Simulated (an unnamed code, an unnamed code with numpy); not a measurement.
# NiO2: Seebeck coefficient, 300 K against p-type doping, fitted and tested on a withheld row

System: NiO2, 1 Ni and 2 O in the cell, space group R-3m. Cell as run: a = 4.971, b = 4.971, c = 4.971 Å, angles 32.2, 32.2, 32.2°, 3 atoms. From the study “NiO2: band edges, effective masses and transport”.

Method: DFT LDA, scalar-relativistic, plane waves, PAW; PAW set soft_1 (unnamed code). Settings shared by all rows: cutoff 420 eV. This run has no spin polarisation, although Ni can carry a moment. Semilocal functionals usually give gaps that are too small, and light masses that are too light along with them. The run has no spin, although the cell holds d or f elements that can carry moments.

Boltzmann transport in rigid bands with a constant relaxation time, without phonon drag. Mean of the diagonal.

The table, with one value held back:

| p-type doping (cm⁻³) | Seebeck coefficient, 300 K (μV/K) |
| --- | --- |
| 1.000e17 | 954.5 |
| 1.000e18 | 756.1 |
| 3.000e18 | 661.4 |
| 1.000e19 | 557.7 |
| 3.000e19 | 463.0 |
| 1.000e20 | 359.3 |
| 3.000e20 | ? |
| 1.000e21 | 162.9 |

Choose a law, fit it, and give the withheld Seebeck coefficient, 300 K (p-type doping = 3.000e20 cm⁻³).

**Law.** For a non-degenerate semiconductor the Seebeck coefficient moves by (k/e) ln 10 = 198 μV/K for each decade of carriers, a straight line in log10 n. Only rows with |S| over 200 μV/K (a picked bound, near the onset of degeneracy) and past any maximum of |S| are used. In symbols, S = c0 + c1 log10 n, with Seebeck coefficient, 300 K in μV/K.

**Fit.** Least squares on 6 rows: the means are 18.659 for log10 n and 625.333 for the value; the sums about the means are Sxx = 5.80337 and Sxy = -1151.43. So c1 = Sxy/Sxx = -198.407 and c0 = 625.333 − c1 × 18.659 = 4327.41.

| p-type doping (cm⁻³) | log10 n | computed | fit | computed − fit |
| --- | --- | --- | --- | --- |
| 1.000e17 | 17 | 954.5 | 954.49 | 0.01 |
| 1.000e18 | 18 | 756.1 | 756.08 | 0.02 |
| 3.000e18 | 18.477 | 661.4 | 661.44 | -0.04 |
| 1.000e19 | 19 | 557.7 | 557.68 | 0.02 |
| 3.000e19 | 19.477 | 463.0 | 463.04 | -0.04 |
| 1.000e20 | 20 | 359.3 | 359.27 | 0.03 |

The slope is -198 μV/K a decade, 100 % of the non-degenerate 198.

**Prediction.** At p-type doping = 3.000e20 cm⁻³, log10 n = 20.477, so the law predicts 264.63 μV/K. The computed value is 264.8 μV/K, 0.17 above the prediction (0.1 % of it). The row lies beyond the fitted rows, so this is an extrapolation. The miss is 5.9 times the rms residual of the fit, 0.03.

Wall times in the study that this comes from, which may hold more runs than are used here (unnamed code, LDA, NiO2, 3 atoms, cutoff 420 eV), all on 4 threads of Arm Neoverse V2, shared host:

| run | k-mesh | dense mesh | runs | wall time |
| --- | --- | --- | --- | --- |
| SCF | 9×9×9 | – | 1 | 1.8 s |
| cell relaxation | 9×9×9 | – | 1 | 5.7 s |
| cell relaxation | 12×12×12 | – | 2 | 12 to 100 s each |
| SCF, dense-mesh levels and bands, from a saved state | 12×12×12 | 18×18×18 | 1 | 4.2 s |
| SCF and states at listed k-points, from a saved state | 12×12×12 | – | 3 | 1.7 to 2.3 s each |

Each time is that of one step. Some steps read the files of earlier runs, which need not all be listed here.

[Hosts, paths, dates, database ids (printed as entryN), source tags and the programs' standing remarks are cut or masked in the printed files.]
